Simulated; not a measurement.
Computed results, one entry a study.

```
How ScAl3 (Pm-3m) expands on warming
1.0
     4.07097    0.00000    0.00000
     0.00000    4.07097    0.00000
     0.00000    0.00000    4.07097
Sc Al
1 3
Direct
  0.00000 0.00000 0.00000
  0.50000 0.00000 0.50000
  0.00000 0.50000 0.50000
  0.50000 0.50000 0.00000
# method: DFT PBEsol, scalar-relativistic, plane waves, PAW; PAW set soft_1
# program: unnamed code
# settings of one run: cutoff 487.2 eV, 12×12×12 k-mesh, Methfessel-Paxton occupations, smearing width 0.2 eV, search for lower states off, highest temperature 900 K, menu sort converge, 4×4×4 q-mesh, PAW set soft 1
# cost: 4 runs, 42 min in all on 8 threads of Arm Neoverse V2, shared host (the runs of this entry)
# notes: The program’s warnings: thermal expansion settings.
# settings of these figures: PBEsol, 487.2 eV, k 12×12×12, q 4×4×4
# volume expansion coefficient at 298 K: 40.32 1e-6/K
# C_P at 298 K: 22.91 J/mol-atom/K
# entropy at 298 K: 23.95 J/mol-atom/K
# isothermal bulk modulus at 298 K: 86.51 GPa
# Grüneisen parameter at 298 K: 1.600
# volume at 298 K: 17.12 Å³/atom
# principal linear expansion coefficients at 298 K: 13.44, 13.44, 13.44 1e-6/K
```

[Logs are printed without paths, hosts, clocks, repeated set-up lines and the standing remarks that a program may print on its own settings, such as how far it seeks lower states.]

[Hosts, paths, dates, database ids (printed as entryN), source tags and the programs' standing remarks are cut or masked in the printed files.]

[A step with changed settings may run another functional than the one named; its input shows which.]
